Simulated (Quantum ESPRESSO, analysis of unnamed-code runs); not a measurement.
# MgH2 (P4_2/mnm):V_H, the line between charges +1/0 (Quantum ESPRESSO), part 2 of 2

How strongly does a change of charge (+1/0) at V_H couple to the lattice of MgH2 (P4_2/mnm)? Model: a cell of 24 host atoms with 1 H taken out.

Quantum ESPRESSO 7.5; Quantum ESPRESSO plane-wave DFT, PBEsol, GBRV 1.5 PBEsol potentials; two charge states of a defect supercell and the line between their minima.

So far: Set-up; Relaxation at charge +1; Relaxation at charge 0.

**3. Relaxation at charge 0 (continued)**

Level of this step: Quantum ESPRESSO plane-wave DFT, PBEsol, GBRV 1.5 PBEsol potentials; relaxation of all atoms of a defect supercell at fixed charge in a uniform background (Quantum ESPRESSO).

Step by step (22 of 46):

| step | energy less that of the first step (eV) |
| --- | --- |
| 0 | 0.0000 |
| 2 | -0.0864 |
| 4 | -0.1535 |
| 6 | -0.1586 |
| 9 | -0.1656 |
| 11 | -0.1679 |
| 13 | -0.1701 |
| 15 | -0.1707 |
| 17 | -0.1713 |
| 19 | -0.1716 |
| 21 | -0.1717 |
| 24 | -0.1720 |
| 26 | -0.1721 |
| 28 | -0.1724 |
| 30 | -0.1726 |
| 32 | -0.1729 |
| 34 | -0.1731 |
| 36 | -0.1733 |
| 39 | -0.1737 |
| 41 | -0.1739 |
| 43 | -0.1740 |
| 45 | -0.1741 |

The atoms that moved most (Å):

| atom | dx | dy | dz | length |
| --- | --- | --- | --- | --- |
| H11 | 0.150 | 0.010 | 0.072 | 0.167 |
| Mg4 | 0.049 | -0.150 | 0.039 | 0.163 |
| Mg2 | 0.053 | -0.027 | -0.099 | 0.115 |
| H22 | -0.064 | 0.075 | -0.021 | 0.101 |
| H19 | 0.082 | -0.043 | 0.001 | 0.093 |
| H10 | -0.057 | 0.067 | 0.020 | 0.090 |
| H20 | 0.082 | -0.031 | 0.018 | 0.090 |
| H17 | 0.013 | -0.071 | -0.013 | 0.073 |

Final coordinates:

```
CELL_PARAMETERS angstrom
4.47320 4.47320 0.00000
-4.47320 4.47320 0.00000
0.00000 0.00000 6.01287
ATOMIC_POSITIONS crystal
Mg 0.99990 0.51138 0.24996
Mg 0.49826 0.99411 0.24927
Mg 0.99872 0.00930 0.99896
Mg 0.49935 0.49259 0.00122
H 0.19135 0.50366 0.99972
H 0.68923 0.99764 0.00035
H 0.99903 0.20140 0.24978
H 0.30799 0.99619 0.99991
H 0.80741 0.50489 0.00038
H 0.99947 0.82107 0.24905
H 0.49826 0.30325 0.25073
Mg 0.99899 0.50668 0.74997
Mg 0.49883 0.99267 0.74941
Mg 0.99873 0.00824 0.49960
Mg 0.49915 0.49489 0.49912
H 0.19127 0.50392 0.50005
H 0.68929 0.99377 0.49834
H 0.99842 0.19693 0.74872
H 0.49916 0.68299 0.75111
H 0.30800 0.99233 0.49860
H 0.80709 0.50529 0.49957
H 0.99879 0.81716 0.74963
H 0.49881 0.30197 0.74918
```

Levels next to the filling edge at the end (bands from 1, the run's own zero):

| spin | band | energy (eV) | filled by count |
| --- | --- | --- | --- |
| up | 44 | 0.826 | yes |
| up | 45 | 1.050 | yes |
| up | 46 | 1.428 | yes |
| up | 47 | 1.776 | yes |
| up | 48 | 4.029 | yes |
| up | 49 | 5.496 | no |
| up | 50 | 5.543 | no |
| up | 51 | 5.641 | no |
| up | 52 | 5.646 | no |
| up | 53 | 6.173 | no |
| down | 43 | 0.560 | yes |
| down | 44 | 0.841 | yes |
| down | 45 | 1.127 | yes |
| down | 46 | 1.508 | yes |
| down | 47 | 1.784 | yes |
| down | 48 | 5.231 | no |
| down | 49 | 5.573 | no |
| down | 50 | 5.708 | no |
| down | 51 | 5.764 | no |
| down | 52 | 5.795 | no |

First to last step the energy falls by 0.174 eV; the largest move, 0.17 Å, is that of H11.

**4. Single points along the line**

The straight line between the two minima reduces the change of structure to one coordinate; points past both ends test how harmonic the wells are.

R(λ) = R₀ + λ (R₁ − R₀), centre of mass held: λ = 0 is the minimum of charge 0, λ = 1 that of charge +1. One of the runs, charge +1 at λ = 0:

Contents of pw.in:

```
&CONTROL
  calculation = 'scf'
  prefix = 'pwscf'
  outdir = './tmp'
  pseudo_dir = './pseudo'
  tprnfor = .true.
  disk_io = 'low'
/
&SYSTEM
  ibrav = 0
  nat = 23
  ntyp = 2
  ecutwfc = 45
  ecutrho = 360
  nbnd = 55
  occupations = 'smearing'
  smearing = 'fd'
  degauss = 0.00073499
  tot_charge = 1
  nosym = .true.
/
&ELECTRONS
  conv_thr = 2d-08
  electron_maxstep = 100
  mixing_beta = 0.5
  startingpot = 'file'
  startingwfc = 'file'
/
ATOMIC_SPECIES
Mg    24.3050 mg_pbesol_v1.4.uspp.F.UPF
H      1.0080 h_pbesol_v1.4.uspp.F.UPF
CELL_PARAMETERS angstrom
   4.4731997705    4.4731997705    0.0000000000
  -4.4731997705    4.4731997705    0.0000000000
   0.0000000000    0.0000000000    6.0128666141
ATOMIC_POSITIONS crystal
Mg    -0.0001042230    0.5113826145    0.2499605554
Mg     0.4982557874   -0.0058945119    0.2492653107
[... 1 atom line left out ...]
Mg     0.4993539213    0.4925896216    0.0012178527
[... 6 atom lines left out ...]
H      0.4982631197    0.3032512472    0.2507283331
[... 3 atom lines left out ...]
Mg     0.4991466969    0.4948903022    0.4991222893
[... 1 atom line left out ...]
H      0.6892916481   -0.0062283919    0.4983368308
[... 2 atom lines left out ...]
H      0.3079996583   -0.0076698853    0.4985962758
[... 2 atom lines left out ...]
H      0.4988051305    0.3019685937    0.7491808766
K_POINTS gamma
```

Launch:

```bash
$ OMP_NUM_THREADS=1 mpirun -n 4 pw.x -in pw.in > pw.out
```

What it wrote:

```text
[shortened: banners, details of potentials and solvers, and blank lines are left out]
[banner, memory and clock lines left out]
     gamma-point specific algorithms are used
     bravais-lattice index     =            0
     lattice parameter (alat)  =      11.9545  a.u.
     unit-cell volume          =    1623.8457 (a.u.)^3
     number of atoms/cell      =           23
     number of atomic types    =            2
     number of electrons       =        94.00
     number of Kohn-Sham states=           55
     kinetic-energy cutoff     =      45.0000  Ry
     charge density cutoff     =     360.0000  Ry
     scf convergence threshold =      2.0E-08
     mixing beta               =       0.5000
     number of iterations used =            8  plain     mixing
     Exchange-correlation= SLA  PW   PSX  PSC
                           (   1   4  10   8   0   0   0)
     crystal axes: (cart. coord. in units of alat)
               a(1) = (   0.707107   0.707107   0.000000 )
[...]
The initial density is read from file :
     ./tmp/pwscf.save/charge-density
     Self-consistent Calculation
     iteration #  1     ecut=    45.00 Ry     beta= 0.50
     total energy              =   -1004.91406499 Ry
     estimated scf accuracy    <     102.63172384 Ry
     iteration #  2     ecut=    45.00 Ry     beta= 0.50
[...]
total energy              =   -1018.62301864 Ry
     estimated scf accuracy    <       0.00000002 Ry
     iteration # 11     ecut=    45.00 Ry     beta= 0.50
[...]
k = 0.0000 0.0000 0.0000 (  4135 PWs)   bands (ev):
   -72.0105 -71.9780 -71.9733 -71.3454 -71.2247 -71.2182 -71.0966 -71.0928
[...]
the Fermi energy is     3.1702 ev
!    total energy              =   -1018.62301865 Ry
     estimated scf accuracy    <          9.2E-10 Ry
[...]
convergence has been achieved in  11 iterations
     Forces acting on atoms (cartesian axes, Ry/au):
     atom    1 type  1   force =     0.00332553   -0.00400543   -0.00002845
[...]
Total force =     0.095465     Total SCF correction =     0.000066
```

Energies over each state's relaxed minimum (eV):

| λ | Q (amu½ Å) | charge +1 | charge 0 |
| --- | --- | --- | --- |
| -0.4 | -0.828 | 1.0787 | 0.0953 |
| 0 | 0.000 | 0.5485 | 0.0000 |
| 0.5 | 1.035 | 0.1365 | 0.1372 |
| 1 | 2.070 | 0.0000 | 0.5084 |
| 1.4 | 2.898 | 0.0829 | 0.8757 * |

A star marks a point with partly filled levels or a much changed spin density, which may lie on another state.

**5. Configuration-coordinate diagram**

Each curve is fitted by a parabola E = ½ Ω² Q² through its minimum; S = relaxation energy / ħΩ. Starred points are left out of the fits.

ΔQ = 2.070 amu½ Å, ΔR = 0.580 Å, modal mass 12.7 amu.

| state | ħΩ (meV) | relaxation energy (eV) | S | largest miss (meV) |
| --- | --- | --- | --- | --- |
| charge +1 | 32.8 | 0.548 | 16.75 | 5.1 |
| charge 0 | 31.6 | 0.508 | 16.07 | 13.3 |

**6. Outcome**

| Item | Value |
| --- | --- |
| ΔQ | 2.07 amu½ Å |
| relaxation energy of charge plus 1 | 0.55 eV |
| relaxation energy of charge 0 | 0.51 eV |
| Huang–Rhys factor of charge 0 | 16.1 |

In words: The change of charge moves the atoms by ΔQ = 2.07 amu½ Å, and the cell's lattice takes up 0.55 eV (charge +1) and 0.51 eV (charge 0). From the minimum of charge 0 to that of charge +1 the largest moves are 0.34 to 0.36 Å, by 1 H and 1 Mg atoms, 1.9 to 2.5 Å from the defect's centre. These are differences at fixed charge from uncorrected cell energies; ions beyond the cell can't answer, so in an ionic host they are too small. No level is placed here, since that needs the host's edges and a correction. Limits: one start from small random displacements, which can miss a deeper distorted minimum; one cell of 23 atoms at the zone centre, images 6.0 Å apart; that one point can miss the host's band edges, so a level near an edge may be bound by the sampling alone; PBEsol makes the gap too small and tends to spread out bound carriers.

[Logs are printed without paths, hosts, clocks, repeated set-up lines and the standing remarks that a program may print on its own settings, such as how far it seeks lower states.]

[Hosts, paths, dates, database ids (printed as entryN), source tags and the programs' standing remarks are cut or masked in the printed files.]
